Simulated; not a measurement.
**Mg_Th (−1) in a 80-atom cell of ThCl4 (I4_1/amd)**

Aim: the structure, spin and electronic states of Mg_Th in ThCl4 (I4_1/amd) with charge −1. The model is a cell of 80 host atoms with 1 Th taken out and 1 Mg put in.

Program: an electronic-structure code. Level of theory: plane-wave PAW DFT, PBEsol; relaxation and single points of a defect supercell at fixed charge in a uniform background. Results are calculated unless marked as measured.

## Step 1: The starting structure

The cell holds 80 atoms: 15 Th, 64 Cl and 1 Mg. Cell: a = 14.105 Å, b = 14.105 Å, c = 14.105 Å, α = 106.4°, β = 106.4°, γ = 115.8°. It derives from ThCl4 (space group I4_1/amd). Nearest the centre at fractional (0.500, 0.500, 0.500): Mg72 at 0.00 Å, Cl75 at 2.71 Å, Cl9 at 2.71 Å, Cl48 at 2.71 Å, Cl53 at 2.71 Å, Cl10 at 2.89 Å, Cl76 at 2.89 Å, Cl14 at 2.89 Å. The cell carries charge −1.

Coordinates:

```xyz
80
Lattice="-8.4479 8.4479 7.4973 8.4479 -8.4479 7.4973 8.4479 8.4479 -7.4973" Properties=species:S:1:pos:R:3 pbc="T T T"
Th    0.0000    4.2239    1.8743
Th    0.0000    0.0000    0.0000
Cl    4.2239   -1.5671    3.2005
Cl    1.5671    0.0000    5.0748
Cl    2.6568    0.0000    0.5482
Cl    0.0000    1.5671    2.4225
Cl    4.2239    2.6568   -1.3261
Cl    5.7911    0.0000    0.5482
Cl    4.2239    1.5671    3.2005
Cl    2.6568    4.2239    1.3261
Th    4.2239    8.4479   -1.8743
Th    4.2239    4.2239   -3.7487
Cl    8.4479    2.6568   -0.5482
Cl    5.7911    4.2239    1.3261
Cl    6.8807    4.2239   -3.2005
Cl    4.2239    5.7911   -1.3261
Cl    8.4479    6.8807   -5.0748
Cl   10.0150    4.2239   -3.2005
Cl    8.4479    5.7911   -0.5482
Cl    6.8807    8.4479   -2.4225
Th    4.2239    0.0000    5.6230
Th    4.2239   -4.2239    3.7487
Cl    8.4479   -5.7911    6.9491
Cl    5.7911   -4.2239    8.8235
Cl    6.8807   -4.2239    4.2969
Cl    4.2239   -2.6568    6.1712
Cl    8.4479   -1.5671    2.4225
Cl   10.0150   -4.2239    4.2969
Cl    8.4479   -2.6568    6.9491
Cl    6.8807    0.0000    5.0748
Th    8.4479    4.2239    1.8743
Th    8.4479    0.0000    0.0000
Cl   12.6718   -1.5671    3.2005
Cl   10.0150    0.0000    5.0748
Cl   11.1046    0.0000    0.5482
Cl    8.4479    1.5671    2.4225
Cl   12.6718    2.6568   -1.3261
Cl   14.2389    0.0000    0.5482
Cl   12.6718    1.5671    3.2005
Cl   11.1046    4.2239    1.3261
Th   -4.2239    8.4479    5.6230
Th   -4.2239    4.2239    3.7487
Cl    0.0000    2.6568    6.9491
Cl   -2.6568    4.2239    8.8235
Cl   -1.5671    4.2239    4.2969
Cl   -4.2239    5.7911    6.1712
Cl    0.0000    6.8807    2.4225
Cl    1.5671    4.2239    4.2969
Cl    0.0000    5.7911    6.9491
Cl   -1.5671    8.4479    5.0748
Th    0.0000   12.6718    1.8743
Th    0.0000    8.4479    0.0000
Cl    4.2239    6.8807    3.2005
Cl    1.5671    8.4479    5.0748
Cl    2.6568    8.4479    0.5482
Cl    0.0000   10.0150    2.4225
Cl    4.2239   11.1046   -1.3261
Cl    5.7911    8.4479    0.5482
Cl    4.2239   10.0150    3.2005
Cl    2.6568   12.6718    1.3261
Th    0.0000    4.2239    9.3717
Th    0.0000    0.0000    7.4973
Cl    4.2239   -1.5671   10.6978
Cl    1.5671    0.0000   12.5721
Cl    2.6568    0.0000    8.0455
Cl    0.0000    1.5671    9.9199
Cl    4.2239    2.6568    6.1712
Cl    5.7911    0.0000    8.0455
Cl    4.2239    1.5671   10.6978
Cl    2.6568    4.2239    8.8235
Th    4.2239    8.4479    5.6230
Mg    4.2239    4.2239    3.7487
Cl    8.4479    2.6568    6.9491
Cl    5.7911    4.2239    8.8235
Cl    6.8807    4.2239    4.2969
Cl    4.2239    5.7911    6.1712
Cl    8.4479    6.8807    2.4225
Cl   10.0150    4.2239    4.2969
Cl    8.4479    5.7911    6.9491
Cl    6.8807    8.4479    5.0748
```

Known beforehand: the electronic dielectric constant, (4.05, 4.05, 3.65), and the static one, (11.69, 11.69, 6.61), from a response run on this crystal (DFPT, PBEsol) at that run's own cell.

The cell's shortest repeat is 14.1 Å.

Spin is on, and the cell's moment is fixed at 1 μB.

## Step 2: Relaxing the atoms, PBEsol

Random displacements of about 0.05 Å break the site symmetry at the start, so that the relaxation can reach a distorted minimum if there is one. Forces are taken at the zone centre alone. The cell holds 1 electron more than the neutral one, with a uniform background that keeps it neutral on the whole. The electron count is odd, so at least one spin is unpaired; this run locks the moment at 1 μB.

qm1_M1.relax/input.yaml reads:

```yaml
crystal:
  lattice:
    - [-4.22392626, 4.22392626, 3.74866518]
    - [4.22392626, -4.22392626, 3.74866518]
    - [4.22392626, 4.22392626, -3.74866518]
  atoms:
    - { symbol: Th, position: [0.75, 0.25, 0.5] }
    - { symbol: Th, position: [0.0, 0.0, 0.0] }
    - { symbol: Cl, position: [0.241373, 0.92688, 0.314493] }
    - { symbol: Cl, position: [0.67688, 0.862387, 0.185507] }
    - { symbol: Cl, position: [0.07312, 0.387613, 0.314493] }
    - { symbol: Cl, position: [0.508627, 0.32312, 0.185507] }
    - { symbol: Cl, position: [0.137613, 0.32312, 0.814493] }
    - { symbol: Cl, position: [0.07312, 0.758627, 0.685507] }
    - { symbol: Cl, position: [0.612387, 0.92688, 0.685507] }
    - { symbol: Cl, position: [0.67688, 0.491373, 0.814493] }
  supercell: [2, 2, 2]
  defects: [{ substitution: { at: 71, symbol: Mg } }]
total_charge: -1
basis:
  ecutwfc: 420
  xc_grid: 2
hamiltonian:
  xc: pbesol
  pseudopotentials: { kind: paw, paw: { folder: soft_1 }, xc_functional: pbe }
kpoints:
  mp_grid: { grid: [1, 1, 1] }
magnetization:
  spin_polarized: true
  initial_magnetization: 1
  spin_locking: { lock_magnetization: hard }
scf:
  occupations: { method: fixed }
  max_iter: 60
output:
  forces: true
  charged_corrections:
    epsilon: [4.05, 4.05, 3.65]
    static_epsilon: [11.69, 11.69, 6.61]
    defect_position: [0.5, 0.5, 0.5]
relax:
  f_tol: 0.02
  max_steps: 60
  random_displacement: { amplitude: 0.05, seed: 1330 }
checkpoint:
  write: "../qm1_M1.relax.run"
  compress: false
  write_wavefunctions: true
  write_every: 100000
```

Run with:

```
> dft run input.yaml --threads 8 --pin off --max-ram 17899MiB --backend cpu --events-out ev --progress --plain --runs-dir out
```

Numbers of over 12 decimals in the logs are rounded to 6 here.

The program printed:

```text
[... repeated set-up lines and file paths are left out, and long positions are rounded to six places ...]
Engine: dft, x86_64-unknown-linux-gnu
Pseudopotentials: kind: paw
Pseudopotential: Th, paw, valence charge 12, recommended cutoff 420 eV (normal), soft_1/Th.paw
Pseudopotential: Cl, paw, valence charge 7, recommended cutoff 420 eV (normal), soft_1/Cl.paw
Pseudopotential: Mg, paw, valence charge 10, recommended cutoff 420 eV (normal), soft_1/Mg.paw
Functional definition: PBEsol
  exchange = pbesol_x
  correlation = pbesol_c
Crystal: 80 atoms, lattice volume = 2140.224 Å³
Basis set: ecut = 420 eV, 41909 PW (Γ), exchange–correlation on 192×192×192 points (8 copies of the dense FFT grid, shifted against one another)
Bands: 400, of which v1, the nominal top of the filled ones, is band 320 counted from 1 (319 counted from 0)
Symmetry: 1 space group operations
k-points: 1
Non-local potential: Th, projectors of the file, l = 0: 3, l = 1: 2, l = 2: 2, l = 3: 3
Non-local potential: Cl, projectors of the file, l = 0: 2, l = 1: 2, l = 2: 1
Non-local potential: Mg, projectors of the file, l = 0: 3, l = 1: 2, l = 2: 1
PAW form: soft (Blöchl's): semilocal exchange-correlation on the pseudo side does not see the compensation charge
PAW frozen core: Th, regenerated for the run's functional, and the local potential with it (the file was generated under x = pbe(κ = 0.804, μ = 0.219515), c = pbe(β = 0.066725))
PAW frozen core: Cl, regenerated for the run's functional, and the local potential with it (the file was generated under x = pbe(κ = 0.804, μ = 0.219515), c = pbe(β = 0.066725))
PAW frozen core: Mg, regenerated for the run's functional, and the local potential with it (the file was generated under x = pbe(κ = 0.804, μ = 0.219515), c = pbe(β = 0.066725))
PAW one-centre angular grid: Th, 590 points (default); XC on 64 Gauss nodes
PAW one-centre angular grid: Cl, 110 points (default); XC on 64 Gauss nodes
PAW one-centre angular grid: Mg, 110 points (default); XC on 64 Gauss nodes
Initial density: superposition of atomic densities (chi_scale 0.1, normalization cell, long waves kept (reshape's long-wave potential 0.16 eV rms))
Starting moments: Σ|m| = 1 μB on 80 of 80 sites
Initial wavefunctions: pseudopotential atomic-orbital guess
Functional: x = pbesol(κ = 0.804, μ = 0.123457), c = pbesol(β = 0.046)
SCF iter   1: F=—  HF=-265909.879730 eV  |F-HF|=—  |Δ(HF+E_count)|=         —  Δρ=2.13e-2 (↑2.08e-2 ↓2.13e-2)  dr2=1.17e2  dr2_m=7.42e-2  M=1.000 μB ∫|m|=1.052 μB  β_m=0.30  ethr=3.10e-3  ⟨swp⟩=5.0  Hψ=2656  notcnv=0  defer=84
preconditioner: auto → Resta (q_TF=auto, 2.230 Å⁻¹)  ε∞=5.8  [insulator: Δε(μ)=0.012 eV  Ē_g=8.943 eV  n_scr=364 (ndim 8)  ℏωp=19.7 eV  f_vac=0.015  ε∞_Penn≈5.8]
spin=Collinear: Resta preconditioning applied to the charge; magnetization (m = ρ↑ − ρ↓) channel mixes plain (no charge-response kernel on spin).
[...]
SCF iter   8: F=—  HF=-265888.831452 eV  |F-HF|=—  |Δ(HF+E_count)|=   1.14e-1  Δρ=6.31e-3 (↑5.18e-4 ↓6.31e-3)  dr2=2.48e0  dr2_m=1.84e-1  M=1.000 μB ∫|m|=1.162 μB  β_m=0.54  ethr=2.64e-4  ⟨swp⟩=2.5  Hψ=879  notcnv=0  defer=140
SCF iter   9: F=—  HF=-265888.656725 eV  |F-HF|=—  |Δ(HF+E_count)|=   1.75e-1  Δρ=4.66e-3 (↑2.46e-4 ↓4.66e-3)  dr2=1.39e0  dr2_m=1.05e-1  M=1.000 μB ∫|m|=1.121 μB  β_m=0.77  ethr=2.64e-4  ⟨swp⟩=2.5  Hψ=868  notcnv=0  defer=141
SCF iter  10: F=—  HF=-265888.647162 eV  |F-HF|=—  |Δ(HF+E_count)|=   9.56e-3  Δρ=3.13e-3 (↑1.49e-4 ↓3.13e-3)  dr2=6.53e-1  dr2_m=4.85e-2  M=1.000 μB ∫|m|=1.108 μB  β_m=0.89  ethr=2.17e-4  ⟨swp⟩=1.0  Hψ=674  notcnv=0  defer=130
[...]
SCF iter  51: F=-265888.098329 eV  HF=-265888.618241 eV  |F-HF|=5.20e-1  |Δ(HF+E_count)|=   1.08e-3  Δρ=3.20e-3 (↑5.55e-6 ↓3.20e-3)  dr2=6.18e-1  dr2_m=5.01e-2  M=1.000 μB ∫|m|=1.114 μB  β_m=0.02  ethr=3.62e-5  ⟨swp⟩=1.0  Hψ=674  notcnv=0  defer=127
SCF iter  52: F=-265888.285066 eV  HF=-265888.618199 eV  |F-HF|=3.33e-1  |Δ(HF+E_count)|=   4.19e-5  Δρ=2.56e-3 (↑5.68e-6 ↓2.56e-3)  dr2=3.96e-1  dr2_m=3.23e-2  M=1.000 μB ∫|m|=1.104 μB  β_m=0.02  ethr=3.62e-5  ⟨swp⟩=1.0  Hψ=674  notcnv=0  defer=127
SCF iter  53: F=-265888.337557 eV  HF=-265888.618042 eV  |F-HF|=2.80e-1  |Δ(HF+E_count)|=   1.58e-4  Δρ=2.36e-3 (↑5.29e-6 ↓2.36e-3)  dr2=3.34e-1  dr2_m=2.72e-2  M=1.000 μB ∫|m|=1.100 μB  β_m=0.03  ethr=3.62e-5  ⟨swp⟩=1.0  Hψ=674  notcnv=0  defer=127
SCF iter  54: F=-265888.159391 eV  HF=-265888.618249 eV  |F-HF|=4.59e-1  |Δ(HF+E_count)|=   2.08e-4  Δρ=3.00e-3 (↑5.21e-6 ↓3.00e-3)  dr2=5.45e-1  dr2_m=4.42e-2  M=1.000 μB ∫|m|=1.108 μB  β_m=0.02  ethr=3.62e-5  ⟨swp⟩=1.0  Hψ=674  notcnv=0  defer=127
SCF iter  55: F=-265888.252563 eV  HF=-265888.618085 eV  |F-HF|=3.66e-1  |Δ(HF+E_count)|=   1.64e-4  Δρ=2.68e-3 (↑3.94e-6 ↓2.68e-3)  dr2=4.35e-1  dr2_m=3.54e-2  M=1.000 μB ∫|m|=1.107 μB  β_m=0.01  ethr=3.62e-5  ⟨swp⟩=1.0  Hψ=751  notcnv=0  defer=127
SCF iter  56: F=-265888.085313 eV  HF=-265888.618309 eV  |F-HF|=5.33e-1  |Δ(HF+E_count)|=   2.24e-4  Δρ=3.23e-3 (↑5.19e-6 ↓3.23e-3)  dr2=6.33e-1  dr2_m=5.13e-2  M=1.000 μB ∫|m|=1.115 μB  β_m=0.01  ethr=3.62e-5  ⟨swp⟩=1.0  Hψ=674  notcnv=0  defer=127
SCF iter  57: F=-265888.099623 eV  HF=-265888.618186 eV  |F-HF|=5.19e-1  |Δ(HF+E_count)|=   1.23e-4  Δρ=3.19e-3 (↑4.36e-6 ↓3.19e-3)  dr2=6.16e-1  dr2_m=4.99e-2  M=1.000 μB ∫|m|=1.113 μB  β_m=0.01  ethr=3.62e-5  ⟨swp⟩=1.0  Hψ=674  notcnv=0  defer=127
SCF iter  58: F=-265888.146670 eV  HF=-265888.618196 eV  |F-HF|=4.72e-1  |Δ(HF+E_count)|=   1.05e-5  Δρ=3.04e-3 (↑5.89e-6 ↓3.04e-3)  dr2=5.60e-1  dr2_m=4.52e-2  M=1.000 μB ∫|m|=1.108 μB  β_m=0.01  ethr=3.62e-5  ⟨swp⟩=1.0  Hψ=1482  notcnv=0
SCF iter  59: F=-265888.310731 eV  HF=-265888.618199 eV  |F-HF|=3.07e-1  |Δ(HF+E_count)|=   2.98e-6  Δρ=2.46e-3 (↑3.57e-6 ↓2.46e-3)  dr2=3.66e-1  dr2_m=2.97e-2  M=1.000 μB ∫|m|=1.102 μB  β_m=0.01  ethr=3.62e-5  ⟨swp⟩=1.0  Hψ=1482  notcnv=0
SCF iter  60: F=-265888.184416 eV  HF=-265888.618040 eV  |F-HF|=4.34e-1  |Δ(HF+E_count)|=   1.59e-4  Δρ=2.91e-3 (↑4.64e-6 ↓2.91e-3)  dr2=5.15e-1  dr2_m=4.16e-2  M=1.000 μB ∫|m|=1.104 μB  β_m=0.00  ethr=3.62e-5  ⟨swp⟩=1.0  Hψ=1482  notcnv=0
Error: did not converge after 60 iterations: dr2 = 5.15e-1 (threshold 1.00e-5), under the density mixer `msr1`, which `scf.mixing.algorithm: auto` chose by the deck's other keys (a typed `msr1` with `scf.mixing.negative_modes: turned` turns such directions [...]
```

The job ended after 61 s (8 threads of Intel Xeon Platinum 8559C (Emerald Rapids), shared host; peak memory 4.4 GiB).

Residual by cycle:

cycle, log10 residual and a bar from the least value:
```
        1        2.1 ##############################
        6        0.2 #########
       12        0.2 #########
       17       -0.2 #####
       22       -0.5 #
       28       -0.4 ##
       33       -0.2 ####
       39       -0.3 ###
       44       -0.3 ###
       49       -0.6 
       55       -0.4 ###
       60       -0.3 ###
```

The run stopped without converging, so none of its numbers is a property of the system.

After 60 cycles the residual stands at 0.52, against 0.73 at cycle 31 and a least value of 0.23. The cap of 60 cycles in the input ended the loop.

The program's message: “Error: did not converge after 60 iterations: dr2 = 5.15e-1 (threshold 1.00e-5), under the density mixer `msr1`, which `scf.mixing.algorithm: auto` chose by the deck's other keys (a typed `msr1` with ` …”

(Continued in part 2 of 3.)

[Logs are printed without paths, hosts, clocks, repeated set-up lines and the standing remarks that a program may print on its own settings, such as how far it seeks lower states.]

[Hosts, paths, dates, database ids (printed as entryN), source tags and the programs' standing remarks are cut or masked in the printed files.]

[A defect's name tells the site on which it was built; relaxed atoms can leave that site.]

[For some hosts the program warned that the k-mesh of the response run may be too coarse for force constants and the static dielectric constant; such warnings are not shown here.]
